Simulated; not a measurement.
**V_C-H in MgB2C2 (Pnnm), charge +4**

How does the lattice of MgB2C2 (Pnnm) respond to V_C-H at charge +4, and which states lie at the filling edge? The model is a cell of 80 host atoms with 1 C taken out and 1 H put in.

Program: an electronic-structure code. Level of theory: plane-wave PAW DFT, PBEsol; relaxation and single points of a defect supercell at fixed charge in a uniform background. Results are calculated unless marked as measured.

**1. The starting structure**

The cell holds 80 atoms: 16 Mg, 32 B, 31 C and 1 H. Its edges and angles: a = 8.529 Å, b = 8.529 Å, c = 11.064 Å, α = 90.0°, β = 90.0°, γ = 65.6°. It derives from MgB2C2 (space group Pnnm). Nearest the centre at fractional (0.497, 0.283, 0.625): H80 at 0.13 Å, B45 at 1.57 Å, B71 at 1.59 Å, B52 at 1.59 Å, Mg63 at 2.32 Å, Mg44 at 2.32 Å, Mg42 at 2.40 Å, C76 at 2.72 Å. The cell carries charge +4.

As a file:

```xyz
80
Lattice="4.6170 7.1710 0.0000 -4.6170 7.1710 0.0000 0.0000 0.0000 11.0636" Properties=species:S:1:pos:R:3 pbc="T T T"
Mg   -2.3085    3.5855    1.3829
Mg    2.3085    3.5855    1.3829
Mg    0.0000    0.0000    0.0000
Mg    0.0000    7.1710    0.0000
B    -0.5350    5.2320    1.3829
B    -0.5350   12.4030    1.3829
B     0.5350    1.9390    1.3829
B     0.5350    9.1100    1.3829
B    -1.7735    8.8175    0.0000
B     2.8435    8.8175    0.0000
B    -2.8435    5.5245    0.0000
B     1.7735    5.5245    0.0000
C    -0.9958    1.5835    1.3829
C    -0.9958    8.7545    1.3829
C     0.9958    5.5875    1.3829
C     0.9958   12.7585    1.3829
C    -1.3128    5.1690    0.0000
C     3.3043    5.1690    0.0000
C    -3.3043    9.1730    0.0000
C     1.3128    9.1730    0.0000
Mg   -2.3085    3.5855    4.1488
Mg    2.3085    3.5855    4.1488
Mg    0.0000    0.0000    2.7659
Mg    0.0000    7.1710    2.7659
B    -0.5350    5.2320    4.1488
B    -0.5350   12.4030    4.1488
B     0.5350    1.9390    4.1488
B     0.5350    9.1100    4.1488
B    -1.7735    8.8175    2.7659
B     2.8435    8.8175    2.7659
B    -2.8435    5.5245    2.7659
B     1.7735    5.5245    2.7659
C    -0.9958    1.5835    4.1488
C    -0.9958    8.7545    4.1488
C     0.9958    5.5875    4.1488
C     0.9958   12.7585    4.1488
C    -1.3128    5.1690    2.7659
C     3.3043    5.1690    2.7659
C    -3.3043    9.1730    2.7659
C     1.3128    9.1730    2.7659
Mg   -2.3085    3.5855    6.9147
Mg    2.3085    3.5855    6.9147
Mg    0.0000    0.0000    5.5318
Mg    0.0000    7.1710    5.5318
B    -0.5350    5.2320    6.9147
B    -0.5350   12.4030    6.9147
B     0.5350    1.9390    6.9147
B     0.5350    9.1100    6.9147
B    -1.7735    8.8175    5.5318
B     2.8435    8.8175    5.5318
B    -2.8435    5.5245    5.5318
B     1.7735    5.5245    5.5318
C    -0.9958    1.5835    6.9147
C    -0.9958    8.7545    6.9147
C     0.9958   12.7585    6.9147
C    -1.3128    5.1690    5.5318
C     3.3043    5.1690    5.5318
C    -3.3043    9.1730    5.5318
C     1.3128    9.1730    5.5318
Mg   -2.3085    3.5855    9.6806
Mg    2.3085    3.5855    9.6806
Mg    0.0000    0.0000    8.2977
Mg    0.0000    7.1710    8.2977
B    -0.5350    5.2320    9.6806
B    -0.5350   12.4030    9.6806
B     0.5350    1.9390    9.6806
B     0.5350    9.1100    9.6806
B    -1.7735    8.8175    8.2977
B     2.8435    8.8175    8.2977
B    -2.8435    5.5245    8.2977
B     1.7735    5.5245    8.2977
C    -0.9958    1.5835    9.6806
C    -0.9958    8.7545    9.6806
C     0.9958    5.5875    9.6806
C     0.9958   12.7585    9.6806
C    -1.3128    5.1690    8.2977
C     3.3043    5.1690    8.2977
C    -3.3043    9.1730    8.2977
C     1.3128    9.1730    8.2977
H     1.1176    5.6208    6.9147
```

Screening for the image-charge correction: ε∞ = (10.49, 6.47, 9.37), ε0 = (15.98, 10.31, 13.23), computed on the host (DFPT, PBEsol).

The cell's shortest repeat is 8.5 Å.

The total moment is held at 1 μB.

**2. Geometry, PBEsol**

The atoms start from small random displacements, which break the site symmetry. Forces are taken at the zone centre alone. The cell holds 4 electrons fewer than the neutral one, with a uniform background that keeps it neutral on the whole. The electron count is odd, so at least one spin is unpaired; this run locks the moment at 1 μB.

The input, qp4_M1.relax/input.yaml:

```yaml
crystal:
  lattice:
    - [4.61704896, 7.1710112, 0.0]
    - [-4.61704896, 7.1710112, 0.0]
    - [0.0, 0.0, 2.76589616]
  atoms:
    - { symbol: Mg, position: [0.0, 0.5, 0.5] }
    - { symbol: Mg, position: [0.5, 0.0, 0.5] }
    - { symbol: Mg, position: [0.0, 0.0, 0.0] }
    - { symbol: Mg, position: [0.5, 0.5, 0.0] }
    - { symbol: B, position: [0.30686491, 0.42274145, 0.5] }
    - { symbol: B, position: [0.80686491, 0.92274145, 0.5] }
    - { symbol: B, position: [0.19313509, 0.07725855, 0.5] }
    - { symbol: B, position: [0.69313509, 0.57725855, 0.5] }
    - { symbol: B, position: [0.42274145, 0.80686491, 0.0] }
    - { symbol: B, position: [0.92274145, 0.30686491, 0.0] }
    - { symbol: B, position: [0.07725855, 0.69313509, 0.0] }
    - { symbol: B, position: [0.57725855, 0.19313509, 0.0] }
    - { symbol: C, position: [0.00257364, 0.21824658, 0.5] }
    - { symbol: C, position: [0.50257364, 0.71824658, 0.5] }
    - { symbol: C, position: [0.49742636, 0.28175342, 0.5] }
    - { symbol: C, position: [0.99742636, 0.78175342, 0.5] }
    - { symbol: C, position: [0.21824658, 0.50257364, 0.0] }
    - { symbol: C, position: [0.71824658, 0.00257364, 0.0] }
    - { symbol: C, position: [0.28175342, 0.99742636, 0.0] }
    - { symbol: C, position: [0.78175342, 0.49742636, 0.0] }
  supercell: [1, 1, 4]
  defects:
    - { vacancy: 54 }
    - { interstitial: { symbol: H, position: [0.512938, 0.270882, 0.625] } }
total_charge: 4
basis:
  ecutwfc: 420
  xc_grid: 2
hamiltonian:
  xc: pbesol
kpoints:
  mp_grid: { grid: [1, 1, 1] }
magnetization:
  spin_polarized: true
  initial_magnetization: 1
  spin_locking: { lock_magnetization: hard }
scf:
  occupations: { method: fixed }
  max_iter: 80
output:
  forces: true
  charged_corrections:
    epsilon: [10.49, 6.47, 9.37]
    static_epsilon: [15.98, 10.31, 13.23]
    defect_position: [0.497092, 0.282568, 0.625]
relax:
  f_tol: 0.02
  max_steps: 80
  random_displacement: { seed: 5007 }
checkpoint:
  write: "../qp4_M1.relax.run"
  compress: false
  write_wavefunctions: true
  write_every: 100000
```

Command:

```console
$ dft run input.yaml --threads 4 --pin off --max-ram 6594MiB --backend cpu --events-out ev --progress --plain --runs-dir out
```

Numbers of over 12 decimals in the logs are rounded to 6 here.

What it wrote:

```text
[... repeated set-up lines and file paths are left out, and long positions are rounded to six places ...]
Engine: dft, x86_64-unknown-linux-gnu
Pseudopotentials: kind: paw
Pseudopotential: Mg, paw, valence charge 10, recommended cutoff 420 eV (normal), Mg.paw
Pseudopotential: B, paw, valence charge 3, recommended cutoff 420 eV (normal), B.paw
Pseudopotential: C, paw, valence charge 4, recommended cutoff 420 eV (normal), C.paw
Pseudopotential: H, paw, valence charge 1, recommended cutoff 420 eV (normal), H.paw
Functional definition: PBEsol
  exchange = pbesol_x
  correlation = pbesol_c
Crystal: 80 atoms, lattice volume = 732.606 Å³
Basis set: ecut = 420 eV, 14317 PW (Γ), exchange–correlation on 120×120×150 points (8 copies of the dense FFT grid, shifted against one another)
Bands: 269, of which v1, the nominal top of the filled ones, is band 189 counted from 1 (188 counted from 0)
Symmetry: 1 space group operations
k-points: 1
Non-local potential: Mg, projectors of the file, l = 0: 3, l = 1: 2, l = 2: 1
Non-local potential: B, projectors of the file, l = 0: 2, l = 1: 2, l = 2: 1
Non-local potential: C, projectors of the file, l = 0: 2, l = 1: 2, l = 2: 1
Non-local potential: H, projectors of the file, l = 0: 2, l = 1: 1
PAW form: soft (Blöchl's): semilocal exchange-correlation on the pseudo side does not see the compensation charge
PAW frozen core: Mg, regenerated for the run's functional, and the local potential with it (the file was generated under x = pbe(κ = 0.804, μ = 0.219515), c = pbe(β = 0.066725))
PAW frozen core: B, regenerated for the run's functional, and the local potential with it (the file was generated under x = pbe(κ = 0.804, μ = 0.219515), c = pbe(β = 0.066725))
PAW frozen core: C, regenerated for the run's functional, and the local potential with it (the file was generated under x = pbe(κ = 0.804, μ = 0.219515), c = pbe(β = 0.066725))
PAW one-centre angular grid: Mg, 110 points (default); XC on 64 Gauss nodes
PAW one-centre angular grid: B, 110 points (default); XC on 64 Gauss nodes
PAW one-centre angular grid: C, 110 points (default); XC on 64 Gauss nodes
PAW one-centre angular grid: H, 110 points (default); XC on 64 Gauss nodes
Initial density: superposition of atomic densities (chi_scale 0.1, normalization cell, long waves kept (reshape's long-wave potential 0.16 eV rms))
Starting moments: Σ|m| = 1 μB on 80 of 80 sites
Initial wavefunctions: pseudopotential atomic-orbital guess
Functional: x = pbesol(κ = 0.804, μ = 0.123457), c = pbesol(β = 0.046)
SCF iter   1: F=—  HF=-43215.028593 eV  |F-HF|=—  |Δ(HF+E_count)|=         —  Δρ=5.82e-2 (↑5.79e-2 ↓5.82e-2)  dr2=1.20e2  dr2_m=5.09e-2  M=1.000 μB ∫|m|=1.007 μB  β_m=0.30  ethr=3.10e-3  ⟨swp⟩=5.0  Hψ=1712  notcnv=0  defer=154
preconditioner: auto → Resta (q_TF=auto, 2.442 Å⁻¹)  ε∞=3.8  [insulator: Δε(μ)=0.193 eV  Ē_g=12.996 eV  n_scr=190 (ndim 8)  ℏωp=21.6 eV  f_vac=0.000  ε∞_Penn≈3.8]
spin=Collinear: Resta preconditioning applied to the charge; magnetization (m = ρ↑ − ρ↓) channel mixes plain (no charge-response kernel on spin).
SCF iter   2: F=—  HF=-43192.042759 eV  |F-HF|=—  |Δ(HF+E_count)|=    2.30e1  Δρ=3.69e-2 (↑3.67e-2 ↓3.69e-2)  dr2=4.56e1  dr2_m=1.75e-2  M=1.000 μB ∫|m|=1.022 μB  β_m=0.53  ethr=3.10e-3  ⟨swp⟩=2.0  Hψ=807  notcnv=0  defer=152
SCF iter   3: F=—  HF=-43177.316187 eV  |F-HF|=—  |Δ(HF+E_count)|=    1.47e1  Δρ=8.57e-3 (↑8.16e-3 ↓8.57e-3)  dr2=3.13e0  dr2_m=3.63e-2  M=1.000 μB ∫|m|=1.130 μB  β_m=0.64  ethr=3.10e-3  ⟨swp⟩=3.0  Hψ=744  notcnv=0  defer=155
SCF iter   4: F=—  HF=-43176.689580 eV  |F-HF|=—  |Δ(HF+E_count)|=   6.27e-1  Δρ=4.78e-3 (↑3.51e-3 ↓4.78e-3)  dr2=1.52e0  dr2_m=1.01e-2  M=1.000 μB ∫|m|=1.084 μB  β_m=0.59  ethr=8.30e-4  ⟨swp⟩=2.0  Hψ=748  notcnv=0  defer=157
SCF iter   5: F=—  HF=-43176.499355 eV  |F-HF|=—  |Δ(HF+E_count)|=   1.90e-1  Δρ=1.98e-3 (↑1.44e-3 ↓1.98e-3)  dr2=1.45e-1  dr2_m=3.78e-3  M=1.000 μB ∫|m|=1.117 μB  β_m=0.69  ethr=4.03e-4  ⟨swp⟩=2.0  Hψ=481  notcnv=0  defer=157
SCF iter   6: F=—  HF=-43176.496674 eV  |F-HF|=—  |Δ(HF+E_count)|=   2.68e-3  Δρ=7.73e-4 (↑6.28e-4 ↓7.73e-4)  dr2=3.72e-2  dr2_m=2.05e-4  M=1.000 μB ∫|m|=1.108 μB  β_m=0.69  ethr=3.83e-5  ⟨swp⟩=2.0  Hψ=561  notcnv=0  defer=157
SCF iter   7: F=—  HF=-43176.496702 eV  |F-HF|=—  |Δ(HF+E_count)|=   2.73e-5  Δρ=2.93e-4 (↑2.93e-4 ↓2.77e-4)  dr2=4.82e-3  dr2_m=1.67e-5  M=1.000 μB ∫|m|=1.109 μB  β_m=0.72  ethr=9.87e-6  ⟨swp⟩=2.0  Hψ=563  notcnv=0  defer=157
SCF iter   8: F=—  HF=-43176.497648 eV  |F-HF|=—  |Δ(HF+E_count)|=   9.47e-4  Δρ=1.18e-4 (↑1.14e-4 ↓1.18e-4)  dr2=7.28e-4  dr2_m=2.42e-6  M=1.000 μB ∫|m|=1.108 μB  β_m=0.72  ethr=1.28e-6  ⟨swp⟩=2.0  Hψ=691  notcnv=0  defer=157
SCF iter   9: F=—  HF=-43176.497804 eV  |F-HF|=—  |Δ(HF+E_count)|=   1.56e-4  Δρ=5.70e-5 (↑3.70e-5 ↓5.70e-5)  dr2=8.85e-5  dr2_m=3.19e-6  M=1.000 μB ∫|m|=1.107 μB  β_m=0.75  ethr=1.93e-7  ⟨swp⟩=2.0  Hψ=595  notcnv=0  defer=157
SCF iter  10: F=—  HF=-43176.497841 eV  |F-HF|=—  |Δ(HF+E_count)|=   3.71e-5  Δρ=1.49e-5 (↑1.21e-5 ↓1.49e-5)  dr2=7.34e-6  dr2_m=1.76e-7  M=1.000 μB ∫|m|=1.107 μB  β_m=0.72  ethr=2.65e-9  ⟨swp⟩=2.0  Hψ=1540  notcnv=0
SCF iter  11: F=—  HF=-43176.497844 eV  |F-HF|=—  |Δ(HF+E_count)|=   2.61e-6  Δρ=5.17e-6 (↑5.06e-6 ↓5.17e-6)  dr2=7.24e-7  dr2_m=4.48e-8  M=1.000 μB ∫|m|=1.107 μB  β_m=0.78  ethr=1.95e-9  ⟨swp⟩=3.0  Hψ=1110  notcnv=0
SCF iter  12: F=-43176.497844 eV  HF=-43176.497844 eV  |F-HF|=4.50e-8  |Δ(HF+E_count)|=   5.63e-7  Δρ=2.36e-6 (↑1.59e-6 ↓2.36e-6)  dr2=1.53e-7  dr2_m=8.25e-9  M=1.000 μB ∫|m|=1.107 μB  ethr=1.92e-10  ⟨swp⟩=2.0  Hψ=923  notcnv=0
SCF 1 converged in 12 iterations: F = -43176.497844 eV  dr2 = 1.53e-7
  greatest PAW one-centre occupation: 1.000 electrons in one spin orbital (limit 2), on the Mg atom at site 43 (counted from 0), in its partial waves of l = 0
relax step   1: F+E_penalty+E_count = -43176.49784430 eV  Δ(F+E_penalty+E_count) = +0.000e0 eV  max|allowed force component| = 4.625e0 eV/Å  Δτ_max = 0.0000 Å  (12 SCF iters, dr2 threshold 1.00e-5 eV, accepted)
[... the SCF cycles and remarks between the steps are left out from here to the last step ...]
relax step   2: F+E_penalty+E_count = -43181.84932006 eV  Δ(F+E_penalty+E_count) = -5.351e0 eV  max|allowed force component| = 2.039e0 eV/Å  Δτ_max = 0.1495 Å  (7 SCF iters, dr2 threshold 1.00e-4 eV, accepted)
relax step   3: F+E_penalty+E_count = -43183.44641809 eV  Δ(F+E_penalty+E_count) = -1.597e0 eV  max|allowed force component| = 6.434e-1 eV/Å  Δτ_max = 0.1520 Å  (6 SCF iters, dr2 threshold 1.00e-4 eV, accepted)
relax step   4: F+E_penalty+E_count = -43183.63093963 eV  Δ(F+E_penalty+E_count) = -1.845e-1 eV  max|allowed force component| = 4.234e-1 eV/Å  Δτ_max = 0.2000 Å  (6 SCF iters, dr2 threshold 4.12e-5 eV, accepted)
relax step   5: F+E_penalty+E_count = -43183.68817398 eV  Δ(F+E_penalty+E_count) = -5.723e-2 eV  max|allowed force component| = 3.063e-1 eV/Å  Δτ_max = 0.1020 Å  (5 SCF iters, dr2 threshold 1.79e-5 eV, accepted)
relax step   6: F+E_penalty+E_count = -43183.71162968 eV  Δ(F+E_penalty+E_count) = -2.346e-2 eV  max|allowed force component| = 1.925e-1 eV/Å  Δτ_max = 0.0275 Å  (4 SCF iters, dr2 threshold 4.06e-5 eV, accepted)
relax step   7: F+E_penalty+E_count = -43183.70012186 eV  Δ(F+E_penalty+E_count) = +1.151e-2 eV  max|allowed force component| = 2.652e-1 eV/Å  Δτ_max = 0.0507 Å  (5 SCF iters, dr2 threshold 1.46e-5 eV, rejected (line search))
relax step   8: F+E_penalty+E_count = -43183.71841765 eV  Δ(F+E_penalty+E_count) = -6.788e-3 eV  max|allowed force component| = 4.235e-2 eV/Å  Δτ_max = 0.0248 Å  (7 SCF iters, accepted)
relax step   9: F+E_penalty+E_count = -43183.71899114 eV  Δ(F+E_penalty+E_count) = -5.735e-4 eV  max|allowed force component| = 2.137e-2 eV/Å  Δτ_max = 0.0102 Å  (6 SCF iters, accepted)
SCF iter   1: F=—  HF=-43183.719052 eV  |F-HF|=—  |Δ(HF+E_count)|=         —  Δρ=1.08e-4 (↑1.03e-4 ↓1.08e-4)  dr2=2.87e-4  dr2_m=5.33e-7  M=1.000 μB ∫|m|=1.133 μB  β_m=0.30  ethr=7.94e-7  ⟨swp⟩=4.0  Hψ=923  notcnv=0  defer=157
SCF iter   2: F=—  HF=-43183.718997 eV  |F-HF|=—  |Δ(HF+E_count)|=   5.55e-5  Δρ=7.55e-5 (↑7.16e-5 ↓7.55e-5)  dr2=1.25e-4  dr2_m=2.67e-7  M=1.000 μB ∫|m|=1.133 μB  β_m=0.60  ethr=7.61e-8  ⟨swp⟩=1.0  Hψ=554  notcnv=0  defer=146
SCF iter   3: F=—  HF=-43183.718966 eV  |F-HF|=—  |Δ(HF+E_count)|=   3.03e-5  Δρ=9.89e-6 (↑9.52e-6 ↓9.89e-6)  dr2=2.27e-6  dr2_m=5.58e-9  M=1.000 μB ∫|m|=1.133 μB  β_m=0.66  ethr=3.30e-8  ⟨swp⟩=2.0  Hψ=736  notcnv=0  defer=146
SCF iter   4: F=—  HF=-43183.719168 eV  |F-HF|=—  |Δ(HF+E_count)|=   2.02e-4  Δρ=2.51e-6 (↑2.45e-6 ↓2.51e-6)  dr2=1.80e-7  dr2_m=3.45e-10  M=1.000 μB ∫|m|=1.133 μB  β_m=0.74  ethr=6.03e-10  ⟨swp⟩=2.0  Hψ=737  notcnv=0  defer=146
SCF iter   5: F=-43183.719168 eV  HF=-43183.719168 eV  |F-HF|=1.20e-8  |Δ(HF+E_count)|=   1.90e-8  Δρ=8.30e-7 (↑7.98e-7 ↓8.30e-7)  dr2=2.71e-8  dr2_m=3.95e-11  M=1.000 μB ∫|m|=1.133 μB  ethr=2.65e-11  ⟨swp⟩=3.0  Hψ=1300  notcnv=0
SCF 10 converged in 5 iterations: F = -43183.719168 eV  dr2 = 2.71e-8
relax step  10: F+E_penalty+E_count = -43183.71916835 eV  Δ(F+E_penalty+E_count) = -1.772e-4 eV  max|allowed force component| = 7.820e-3 eV/Å  Δτ_max = 0.0043 Å  (5 SCF iters, accepted)
NSCF: frozen V_eff on 1 k-points
the band table was solved once a step of the walk had ended and its energy, with any forces and stress, was formed, with the checks that follow a solve (2563 applications of the Hamiltonian). They found nothing against the state; [...]
SCF converged after 5 iterations
Magnetization: 1.0000 μB (189.0000 up, 188.0000 down)
Absolute magnetization: 1.1362 μB (∫|ρ↑−ρ↓|, with the PAW one-centre terms)
Spin contamination: 0.0006 ħ² per cell (⟨S²⟩ above its minimum at these occupations)
Per-site moments (μB) at R_I (Å): [(-0.000393042, 0.949190), (-0.00043062, 0.950545), (-0.000428695, 0.950669), [... 77 left out ...]
Free energy (F): -43183.719168 eV
Harris-Foulkes:  -43183.719168 eV  (|F-HF|=1.20e-8)
Internal energy: -43183.719168 eV  (E = F + TS)
E sigma→0 (E₀):  -43183.719168 eV
Fermi energy:    7.725476 (↑ 7.725476, ↓ 7.577958) eV
--- Per-component energies (eV) ---
  E_band       = -4921.572165
  E_kinetic    = 5543.076500
  E_local      = -30311.374469  (includes V_loc(G=0)·N_el)
  E_nonlocal   = 2742.738215
  E_hartree    = 10725.283776
  E_xc         = -2953.685456
  E_vxc        = -3644.241981  (∫ρ·V_xc dr)
  E_paw        = -9857.760020  (= ΣΔE_a)
  E_vpaw       = -702.336018  (= ΣTr[D̂ρ^β])
  E_aug_tail   = -0.001014  (compensation charges beyond the density's cutoff)
  E_ewald      = -19074.063363
  E_core_change = 2.066662  (= ΣΔE_core)
  E_smearing   = -0.000000  (= −TS)
  E_closure    = 0.000000  (closes the sum)
  E_deformation_potential = 65.906682  (in the stress; not in F)
  Σ components = -43183.719168   (vs F -43183.719168, Δ=0.00e0)
--- Forces (eV/Å), atoms counted from 1 ---
  atom   1  Mg    -0.00161644     0.00041560     0.00022861
  atom   2  Mg    -0.00147228    -0.00018754    -0.00055303
  [... 39 atoms left out ...]
  atom  42  Mg     0.00127582    -0.00198579     0.00083214
  [... 1 atom left out ...]
  atom  44  Mg     0.00360297    -0.00120677     0.00241533
  atom  45  B      0.00111046     0.00214423     0.00343250
  [... 6 atoms left out ...]
  atom  52  B     -0.00781917     0.00060003     0.00410298
  [... 3 atoms left out ...]
  atom  56  C     -0.00114429    -0.00107522     0.00571326
  [... 6 atoms left out ...]
  atom  63  Mg     0.00266573    -0.00071498    -0.00244946
  [... 7 atoms left out ...]
  atom  71  B     -0.00209861     0.00113224    -0.00149443
  [... 4 atoms left out ...]
  atom  76  C      0.00116649    -0.00039619    -0.00606587
  atom  77  C      0.00037207     0.00108617    -0.00108538
  [... 2 atoms left out ...]
  atom  80  H     -0.00073233     0.00120706     0.00248164
  max |Σ_I F_I| component: 4.39e-5 eV/Å
--- Charged-cell corrections in eV (Makov–Payne, q = +4.000 e, ε = [15.980, 10.310, 13.230]) ---
  F (periodic)     = -43183.719168  (uncorrected; the corrections below are reported, never added to it)
  E_corr1          = +2.730849  (monopole, q²α_M/2ε̄L, of the cell on which ε is isotropic)
  F Makov-Payne    = -43180.988319  (F + E_corr1; no measured alignment; for a localised charge, not one spread in a band: unchecked)
  no potential alignment in this run, which stands beside a crystal: run the host's input off dft write-host-input, and read the two finished runs by dft place-levels (neither reads a slab, a wire or a sheet, whose cell leaves a vacuum)
--- Band table (eV) ---
  k-point 0 ↑: bands = ["-67.0682", "-66.9857", "-66.9045", "-66.8733", [... 261 left out ...] "17.1132", "17.1305", "17.2306", "17.2550"]
  k-point 0 ↓: bands = ["-67.0685", "-66.9860", "-66.9048", "-66.8737", [... 261 left out ...] "17.1241", "17.1428", "17.2421", "17.2644"]
--- Relaxed structure (10 steps of the walk, 9 accepted, 0 SCFs on fresh bases) ---
  F+E_penalty+E_count = -43183.71916835 eV   max|allowed force component| = 7.820e-3 eV/Å
  atoms:
    - { symbol: Mg, position: [-0.001664, 0.500208, 0.123601] }
    - { symbol: Mg, position: [0.501228, -0.001359, 0.123179] }
    [... 39 atoms left out ...]
    - { symbol: Mg, position: [0.506371, -0.010920, 0.623686] }
    [... 1 atom left out ...]
    - { symbol: Mg, position: [0.495832, 0.504763, 0.495305] }
    - { symbol: B, position: [0.274718, 0.455610, 0.624732] }
    [... 6 atoms left out ...]
    - { symbol: B, position: [0.606347, 0.174878, 0.467331] }
    [... 3 atoms left out ...]
    - { symbol: C, position: [0.222680, 0.499819, 0.497362] }
    [... 6 atoms left out ...]
    - { symbol: Mg, position: [0.495947, 0.503558, 0.753240] }
    [... 7 atoms left out ...]
    - { symbol: B, position: [0.589266, 0.186349, 0.761644] }
    [... 4 atoms left out ...]
    - { symbol: C, position: [0.221276, 0.500742, 0.750727] }
    - { symbol: C, position: [0.721119, 0.002212, 0.748688] }
    [... 2 atoms left out ...]
    - { symbol: H, position: [0.524407, 0.265437, 0.655385] }
```

Wall time 49 s (4 threads of Intel Xeon Platinum 8375C at 2.90GHz (Ice Lake), shared host); peak memory 1.5 GiB; 3 min of CPU time.

Step by step:

| step | energy less that of the first step (eV) | largest force component (eV/Å) |
| --- | --- | --- |
| 1 | 0.0000 | 4.6247 |
| 2 | -5.3515 | 2.0386 |
| 3 | -6.9486 | 0.6434 |
| 4 | -7.1331 | 0.4234 |
| 5 | -7.1903 | 0.3063 |
| 6 | -7.2138 | 0.1925 |
| 7 | -7.2023 | 0.2652 |
| 8 | -7.2206 | 0.0423 |
| 9 | -7.2211 | 0.0214 |
| 10 | -7.2213 | 0.0078 |

Relaxation step 7 was tried and not accepted.

The atoms that moved most (Å, from the sites as typed, ahead of the random displacement, the mean shift of all atoms taken out):

```
atom      dx      dy      dz  length
 B52   0.219   0.084  -0.350   0.421
 H80   0.079   0.049   0.348   0.360
 B45  -0.300   0.011   0.009   0.300
 B71   0.087   0.043   0.140   0.171
Mg41  -0.098  -0.074   0.001   0.122
Mg22   0.072  -0.068  -0.040   0.107
 C54  -0.029  -0.100  -0.002   0.104
Mg42   0.080  -0.027  -0.003   0.085
```

The largest force component ends at 0.0078 eV/Å, within the tolerance of 0.02 eV/Å. The energy fell by 7.22 eV, counted from the randomly displaced start.

The atoms nearest to the centre after the run:

```
atom  distance (Å)
 H80         0.401
 B71         1.744
 B45         1.860
 B52         2.012
Mg63         2.356
Mg44         2.373
Mg42         2.471
 C76         2.703
 C56         2.705
 C77         2.731
 C57         2.753
```

Neighbours of the added atoms: H80: B71 1.35, B45 2.10, Mg63 2.22 Å.

(Continued in part 2 of 2.)

[Logs are printed without paths, hosts, clocks, repeated set-up lines and the standing remarks that a program may print on its own settings, such as how far it seeks lower states.]

[Hosts, paths, dates, database ids (printed as entryN), source tags and the programs' standing remarks are cut or masked in the printed files.]

[A defect's name tells the site on which it was built; relaxed atoms can leave that site.]

[For some hosts the program warned that the k-mesh of the response run may be too coarse for force constants and the static dielectric constant; such warnings are not shown here.]
